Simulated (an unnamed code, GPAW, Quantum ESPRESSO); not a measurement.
# Monolayer Ta2CS2: surface electronic structure, part 6 of 8

Wanted: the bands by layer, the work function or ionisation potential, and valence spectra of monolayer Ta2CS2. Spin–orbit coupling is left out of the bands unless a step names it.

unnamed code, Quantum ESPRESSO 7.5 and GPAW 26.7.0; DFT, LDA, plane-wave PAW, default files, scalar-relativistic (the session's first sound run).

So far, work function, upper face (eV): step 3 (relaxing the atoms, LDA) 5.67; step 4 (bands by layer, LDA) 5.67; step 6 (Quantum ESPRESSO: planar potential) 5.68.

## Step 9: The same cell in GPAW

This step: DFT, LDA, PAW datasets of GPAW, plane waves, scalar-relativistic (GPAW 26.7.0).

GPAW, with its own PAW datasets and plane waves, is a further check on the main run's cell.

File run.py:

```python
import json
import numpy as np
from ase import Atoms
from ase.parallel import paropen
from gpaw import GPAW, PW, FermiDirac, Mixer, MixerDif, setup_paths

atoms = Atoms(['S', 'Ta', 'C', 'Ta', 'S'],
              cell=[[3.287843, 0.0, 0.0], [-1.643921, 2.847355, 0.0], [0.0, 0.0, 20.57182]],
              scaled_positions=[[0.333333, 0.666667, 0.63258], [0.0, -0.0, 0.555809], [0.666667, 0.333333, 0.5], [0.333333, 0.666667, 0.444191], [0.0, -0.0, 0.36742]],
              pbc=(True, True, True))
params = dict(mode=PW(500),
              xc='LDA',
              kpts={'size': (12, 12, 1), 'gamma': True},
              occupations=FermiDirac(0.05),
              nbands=-8,
              maxiter=200,
              txt='gs.txt',
              mixer=Mixer(0.05, 8, 80))
atoms.calc = calc = GPAW(**params)
atoms.get_potential_energy()
ef = calc.get_fermi_level()
nk, ns = len(calc.get_ibz_k_points()), calc.get_number_of_spins()
out = dict(free=atoms.get_potential_energy(force_consistent=True), ef=ef, nel=calc.get_number_of_electrons(), cell=atoms.cell[:], frac=atoms.get_scaled_positions(wrap=False),
           eig=[[calc.get_eigenvalues(k, s) for k in range(nk)] for s in range(ns)], forces=atoms.get_forces(apply_constraint=False))
out['v'] = calc.get_electrostatic_potential().mean(axis=(0, 1))
out['site_potential'] = calc.get_atomic_electrostatic_potentials()
dos = calc.dos(shift_fermi_level=False)
e = ef + np.arange(-30, 12, 0.05)
out['e'], out['dos'] = e - ef, dos.raw_dos(e, width=0.15)
kpts = [[0.333333, 0.333333, 0.0], [0.316667, 0.316667, 0.0], [0.3, 0.3, 0.0], [0.283333, 0.283333, 0.0], ..., [0.35, 0.3, 0.0]]  # list cut here
bands = calc.fixed_density(kpts=kpts, symmetry='off', txt='bands.txt', convergence={'bands': -2})
out['band_e'] = [[bands.get_eigenvalues(k, s) for k in range(len(kpts))] for s in range(ns)]
bands.write('bands.gpw', mode='all')
with paropen('out.json', 'w') as f:
    json.dump(out, f, default=lambda a: a.tolist())
```

The run is started by

```bash
OMP_NUM_THREADS=1 mpirun -n 4 gpaw python run.py > run.log
```

Numbers of over 12 decimals in the logs are rounded to 6 here.

Log:

```text
__  _  _
 | _ |_)|_||  |
 |__||  | ||/\| - 26.7.0

units:  Angstrom and eV
cores:  4
OpenMP: True

Versions:

Paths:

Git-hashes:

OMP_NUM_THREADS: 1

Environment variables:
  GPAW_CPUPY:          False
  GPAW_DEBUG:          False
  GPAW_MPI_BACKEND:    cgpaw
  GPAW_MPI_OPTIONS:    None
  GPAW_NO_C_EXTENSION: False
  GPAW_NO_GPU_MPI:     False
  GPAW_TRACE:          False
  GPAW_USE_GPUS:       False

Input parameters:
  mode=PW(ecut=500.0),
  kpts=MonkhorstPack(size=(12, 12, 1), gamma=True),
  maxiter=200,
  mixer=Pulay(name='pulay', nmaxold=8, beta=0.05, weight=80, sigma=0.015, g_ss=None),
  nbands=-8,
  occupations=Occupations(name='fermi-dirac', width=0.05, fixmagmom=False),
  xc=XC(name='LDA')

Diagonalizing LCAO Hamiltonian
Converting LCAO to pw mode

         S

       Ta
            C
         Ta

       S

Atoms  # Å, Bohr magnetons
|   | symbol |         x |        y |         z |    initial magnetic moments |
|---|--------|-----------|----------|-----------|-----------------------------|
| 0 |      S | -0.000001 | 1.898238 | 13.013322 | ( 0.0000,  0.0000,  0.0000) |
| 1 |     Ta |  0.000000 | 0.000000 | 11.434003 | ( 0.0000,  0.0000,  0.0000) |
| 2 |      C |  1.643923 | 0.949117 | 10.285910 | ( 0.0000,  0.0000,  0.0000) |
| 3 |     Ta | -0.000001 | 1.898238 |  9.137817 | ( 0.0000,  0.0000,  0.0000) |
| 4 |      S |  0.000000 | 0.000000 |  7.558498 | ( 0.0000,  0.0000,  0.0000) |

Unit cell  # Å
| periodic |         x |        y |         z |   lengths |     angles |
|----------|-----------|----------|-----------|-----------|------------|
|      yes |  3.287843 | 0.000000 |  0.000000 |  3.287843 |  90.000000 |
|      yes | -1.643921 | 2.847355 |  0.000000 |  3.287842 |  90.000000 |
|      yes |  0.000000 | 0.000000 | 20.571820 | 20.571820 | 119.999997 |

Number of symmetries: 1
Symmetry operations  # r_c * U_cc + t_c -> r_c
|   | kind |            matrix            |
|---|------|------------------------------|
| 0 |  E   |  1, 0, 0,  0, 1, 0,  0, 0, 1 |

BZ-sampling:
  Number of BZ points: 144
  Number of IBZ points: 74

  Monkhorst-Pack size: [12, 12, 1]
  Monkhorst-Pack shift: [0.041667, 0.041667, 0.0]

K-points  # in reciprocal-cell coordinates
|     |                                coordinates |     weight |
|-----|--------------------------------------------|------------|
|   0 | ( -0.00000000,  -0.00000000,   0.00000000) | 0.00694444 |
|   1 | ( -0.00000000,   0.08333333,   0.00000000) | 0.01388889 |
|   2 | ( -0.00000000,   0.16666667,   0.00000000) | 0.01388889 |
|   3 | ( -0.00000000,   0.25000000,   0.00000000) | 0.01388889 |
|   4 | ( -0.00000000,   0.33333333,   0.00000000) | 0.01388889 |
|   5 | ( -0.00000000,   0.41666667,   0.00000000) | 0.01388889 |
|   6 | ( -0.00000000,   0.50000000,   0.00000000) | 0.00694444 |
|   7 | (  0.08333333,  -0.41666667,   0.00000000) | 0.01388889 |
|   8 | (  0.08333333,  -0.33333333,   0.00000000) | 0.01388889 |
|   9 | (  0.08333333,  -0.25000000,   0.00000000) | 0.01388889 |
| ... |                                            |            |
|  73 | (  0.50000000,   0.50000000,   0.00000000) | 0.00694444 |

Plane wave coefficients: 4944
Cutoff: 500.0 eV

Spin-components: 1 (collinear spins)
Bands:           29
Projectors:      27
Spin-degeneracy: 2
Datatype:        complex128

  Storage: CPU
  Wave functions: 164_297_760 bytes (41_074_440 per core)
  Projectors: 169_963_200 bytes (42_490_800 per core)

Parallelization:
  kpt:    4
  domain: 1
  band:   1

Density:
  Valence electrons: 42.0
  Components: 1
  Grid points: [ 18  18 108]
  Charge: 0.0  # |e|

Potential:
  Grid points: [ 18  18 108]

species:
  S:
    name:    Sulfur
    Z:       16.0
    valence: 6
    core:    10
    charge:  0.0  # [|e|]
    file:    S.LDA.gz
    compensation charges:
      type: gauss
      rc: 0.24  # [Å]
      lmax: 2
    cutoffs:
      filter: 1.77  # [Å]
      core: 1.66  # [Å]
    projectors
    | kind |    occ | energy [eV] | rcut [Å] |
    |------|--------|-------------|----------|
    |   3s |  2.000 |     -17.278 |    0.974 |
    |   3p |  4.000 |      -7.106 |    0.979 |
    |    s |        |       9.933 |    0.974 |
    |    p |        |      20.105 |    0.979 |
    |    d |        |       0.000 |    0.900 |

    Using partial waves for S as LCAO basis

  Ta:
    name:    Tantalum
    Z:       73.0
    valence: 13
    core:    60
    charge:  0.0  # [|e|]
    file:    Ta.LDA.gz
    compensation charges:
      type: gauss
      rc: 0.42  # [Å]
      lmax: 2
    cutoffs:
      filter: 2.36  # [Å]
      core: 3.45  # [Å]
    projectors
    | kind |    occ | energy [eV] | rcut [Å] |
    |------|--------|-------------|----------|
    |   5s |  2.000 |     -72.979 |    1.365 |
    |   6s |  2.000 |      -5.599 |    1.365 |
    |   5p |  6.000 |     -39.590 |    1.349 |
    |   6p |  0.000 |      -1.483 |    1.349 |
    |   5d |  3.000 |      -3.794 |    1.307 |
    |    d |        |      23.417 |    1.307 |

    Using partial waves for Ta as LCAO basis

  C:
    name:    Carbon
    Z:       6.0
    valence: 4
    core:    2
    charge:  0.0  # [|e|]
    file:    C.LDA.gz
    compensation charges:
      type: gauss
      rc: 0.20  # [Å]
      lmax: 2
    cutoffs:
      filter: 1.14  # [Å]
      core: 1.14  # [Å]
    projectors
    | kind |    occ | energy [eV] | rcut [Å] |
    |------|--------|-------------|----------|
    |   2s |  2.000 |     -13.639 |    0.635 |
    |   2p |  2.000 |      -5.414 |    0.635 |
    |    s |        |      13.573 |    0.635 |
    |    p |        |      21.797 |    0.635 |
    |    d |        |       0.000 |    0.635 |

    Using partial waves for C as LCAO basis

Reference energy: -870512.609588  # eV

eigensolver:
  PPCG
  Converge bands: occupied
  niter=2

density mixing:
  Pulay-Mixer
  Linear mixing parameters: 0.05
  Old densities: 8
  Fourier metric: weight=80, sigma=0.015

occupation numbers:
  Fermi-Dirac:
    width: 0.0500  # eV

poisson solver:
  ecut: 4000.0  # eV

xc functional:
  name: None

convergence criteria:
- Maximum [total energy] change in last 3 cyles: 0.0005 eV / valence electron
- Maximum integral of absolute [dens]ity change: 0.0001 electrons / valence electron
- Maximum integral of absolute [eigenst]ate change: 4e-08 eV^2 / valence electron
maximum number of iterations: 200

SCF iterations
|iter     |      energy | eigst |  dens |
|---------|-------------|-------|-------|
|iter:   1|  -49.027029 | +0.24 |       |
|iter:   2|  -48.233521 | -1.33 | -1.01 |
|iter:   3|  -46.406739 | -0.50 | -1.06 |
|iter:   4|  -46.332208 | -1.99 | -1.44 |
|iter:   5|  -46.311762 | -2.52 | -1.54 |
|iter:   6|  -46.297313 | -2.30 | -1.61 |
|iter:   7|  -46.295061c| -3.25 | -1.93 |
|iter:   8|  -46.294806c| -3.26 | -2.07 |
|iter:   9|  -46.294342c| -3.85 | -2.71 |
|iter:  10|  -46.294277c| -4.37 | -2.90 |
|iter:  11|  -46.294229c| -4.57 | -3.15 |
|iter:  12|  -46.294217c| -5.37 | -3.61 |
|iter:  13|  -46.294219c| -5.78 | -3.82 |
|iter:  14|  -46.294219c| -6.28 | -4.27c|
|iter:  15|  -46.294219c| -6.57 | -4.37c|
|iter:  16|  -46.294218c| -6.98 | -4.91c|
|iter:  17|  -46.294218c| -7.35 | -5.09c|
|iter:  18|  -46.294218c| -7.57c| -5.12c|

Converged in 18 steps
Energy contributions relative to reference atoms: (reference = -870512.609588)

Energy contributions:
  Kinetic:          39.003316
  Coulomb:         -41.918285
  Zero:             -0.384579
  External:          0.000000
  Xc:              -42.986520
  Entropy:          -0.016300
  Spinorbit:         0.000000
  ----------------------------
  Free energy:     -46.302368
  Extrapolated:    -46.294218

dipole moment: (-15.580780, -16.831940, -0.000019)  # |e|*Ang

Fermi level: 0.416
Eigenvalues  # (at kpt = [-0.000, -0.000, 0.000])
| band index |      eig [eV] | occ [0-2] |
|------------|---------------|-----------|
|          0 |       -67.910 |     2.000 |
|        ... |               |           |
|         14 |        -3.362 |     2.000 |
|         15 |        -1.885 |     2.000 |
|         16 |        -1.885 |     2.000 |
|         17 |        -1.501 |     2.000 |
|         18 |        -0.492 |     2.000 |
|         19 |        -0.492 |     2.000 |
|         20 |         0.156 |     1.989 |
|         21 |         0.156 |     1.989 |
|         22 |         0.546 |     0.139 |
|         23 |         2.306 |     0.000 |
|         24 |         2.307 |     0.000 |
|         25 |         2.459 |     0.000 |
|         26 |         3.687 |     0.000 |
|         27 |         3.687 |     0.000 |
|         28 |         4.957 |     0.000 |

No gap
No difference between direct/indirect transitions

Forces  # eV/Ang
|        x |        y |        z |
|----------|----------|----------|
|  0.00001 | -0.00001 |  0.11935 |  # S    0
|  0.00000 |  0.00000 |  0.07663 |  # Ta   1
| -0.00004 |  0.00002 |  0.00000 |  # C    2
|  0.00003 | -0.00002 | -0.07663 |  # Ta   3
| -0.00000 |  0.00000 | -0.11935 |  # S    4

  Forces:   0.371  #

Max RSS: 358.758  # MiB
```

This step gave:

```yaml
free_energy: -46.30 eV
fermi_energy: 0.4159 eV
work_function_upper_face: 5.683 eV
work_function_lower_face: 5.683 eV
dos_at_the_fermi_level: 1.905 states/eV/cell
```

A(k,E), total over k along the path and E. Zero: Fermi level.

Ten even steps from '0' (0.0 eV⁻¹) to '9' (6.9 eV⁻¹), each cell a mean:
```
433121365320002244322234201234
002434433322023310001222232000
001000120245754222245433344100
110000002000000002222000000330
510000000210000222200000000016
244200000022123321000000000011
000343222224641000000000000110
000001232222122100000000001100
000000000005551120000000020000
000000002252025555432222200000
000000233533433312355433200000
000234233213231243223455542100
122233433220002222210000034331
986541012222122211012000001479
123200122000000021100344455541
000245420000000003444545554100
444433222224443221144211100344
012222201221002222211222222210
531012341000000001100000000024
022210002100000121121000000120
000000000022222100001200002100
000000000000000000000022210000
```
Columns: k along the path (Å⁻¹) from 0 to 3.01; rows upwards: E (eV) from -7.7 to 3.07.

Peaks of A(k,E) at the labelled points: for each region the eleven nearest the zero at most, each over 6 % of that point's highest, and the highest may be left out; weight and spread sum the levels within three half widths or 0.3 eV, so near peaks share levels. Peaks of the spectral function, the first 40 of 83 rows:

```csv
point,weight on,E (eV),A (1/eV),weight near the peak,rms spread of levels (eV)
K,total,-6.04,12.4,2,0
K,total,-5.16,11.63,2,0.015
K,total,-3.78,8.316,3,0.058
K,total,-3.66,13.94,5,0.165
K,total,-3.38,12.97,4,0.141
K,total,0.74,13.04,3,0.105
K,total,0.96,6.995,3,0.105
K,total,3.08,12.82,2,0
K,top,-6.04,2.026,0.324,0
K,top,-5.16,5.277,0.912,0.015
K,top,-3.66,5.475,1.917,0.158
K,top,-3.38,5.754,1.704,0.141
K,top,0.74,3.502,0.873,0.108
K,top,0.96,2.33,0.873,0.108
K,top,3.08,4.464,0.696,0
K,middle,-6.04,8.344,1.351,0
K,middle,-5.16,1.078,0.176,0.014
K,middle,-3.78,4,0.952,0.061
K,middle,-3.66,2.985,1.165,0.148
K,middle,-3.38,1.463,0.592,0.135
K,middle,0.74,6.034,1.254,0.097
K,middle,0.96,2.335,1.254,0.097
K,middle,3.08,3.887,0.607,0
Γ,total,-7.14,6.251,1,0
Γ,total,-5.12,12.61,2,0
Γ,total,-3.78,6.402,1,0
Γ,total,-2.3,12.87,2,0
Γ,total,-1.92,6.611,1,0
Γ,total,-0.9,12.54,2,0
Γ,total,-0.26,12.94,2,0
Γ,total,0.12,6.417,1,0
Γ,total,1.9,13.01,3,0.072
Γ,total,2.04,7.649,3,0.072
Γ,top,-7.14,1.891,0.303,0
Γ,top,-5.12,2.109,0.333,0
Γ,top,-3.78,2.83,0.443,0
Γ,top,-2.3,5.685,0.885,0
Γ,top,-1.92,2.619,0.396,0
Γ,top,-0.9,3.058,0.485,0
Γ,top,-0.26,5.296,0.823,0
```

The planar mean, electrostatic potential oscillates, so the rows of the table below give means over windows of 1.71 Å about each position, cut where the curve ends. Its maxima inside the range that stand out by 2 % of the span (Å: eV): 8.2: -6.02, 9.9: -9.64, 10.7: -9.64, 12.4: -6.02. Its minima: 7.5: -17.1, 9.1: -21.6, 10.3: -12.5, 11.4: -21.6, 13.0: -17.1.

From the Fermi level. Table of planar mean, electrostatic potential by z; means over each step:

z (Å), planar mean, electrostatic potential (eV) and a bar from the least value:
```
     0.85        5.7 ##############################
     2.56        5.7 ##############################
     4.28        5.7 ##############################
     5.98        4.8 #############################
     7.70       -9.2 ########
     9.41      -14.9 
    11.12      -15.0 
    12.82       -9.5 ########
    14.54        4.6 ############################
    16.25        5.7 ##############################
    17.96        5.7 ##############################
    19.66        5.7 ##############################
```

The DOS has structure finer than the step of the table below, so its rows give means over 0.5 eV, whole bins alone (the curve runs from -15.8 to 2.9 eV). Peaks (eV: height): -12.70: 4.18, -11.60: 3.74, -6.30: 2.12, -5.60: 3.81, -4.80: 7.38, -2.50: 5.05, 2.50: 4.87.

Table of DOS by E, zero at the Fermi level; means over each step:

```csv
E (eV),DOS (states/eV/cell)
-15.5,0
-15.0,8.0e-4
-14.5,0.205
-14.0,0.548
-13.5,1.33
-13.0,2.59
-12.5,3.21
-12.0,0.517
-11.5,2.82
-11.0,0.777
-10.5,2.5e-4
-10.0,0
-9.5,0
-9.0,0
-8.5,0
-8.0,0.00265
-7.5,0.391
-7.0,1.08
-6.5,1.68
-6.0,1.57
-5.5,3.05
-5.0,4.49
-4.5,4.81
-4.0,3.16
-3.5,3.5
-3.0,3.86
-2.5,4.60
-2.0,2.86
-1.5,1.83
-1.0,1.29
-0.5,1.34
0.0,1.42
0.5,1.19
1.0,1.41
1.5,1.25
2.0,3.71
2.5,4.22
```

Levels are drawn here with a half width of 0.05 eV, so heights of A(k,E) don't compare between steps with other widths.

(Part 6 of 8 ends here.)

[Logs are printed without paths, hosts, clocks, repeated set-up lines and the standing remarks that a program may print on its own settings, such as how far it seeks lower states.]

[Hosts, paths, dates, database ids (printed as entryN), source tags and the programs' standing remarks are cut or masked in the printed files.]

[Maps of the electrostatic potential energy from the unnamed code leave out the sawtooth potential of an applied field or a dipole correction, so their vacuum need not be flat; work functions include it.]
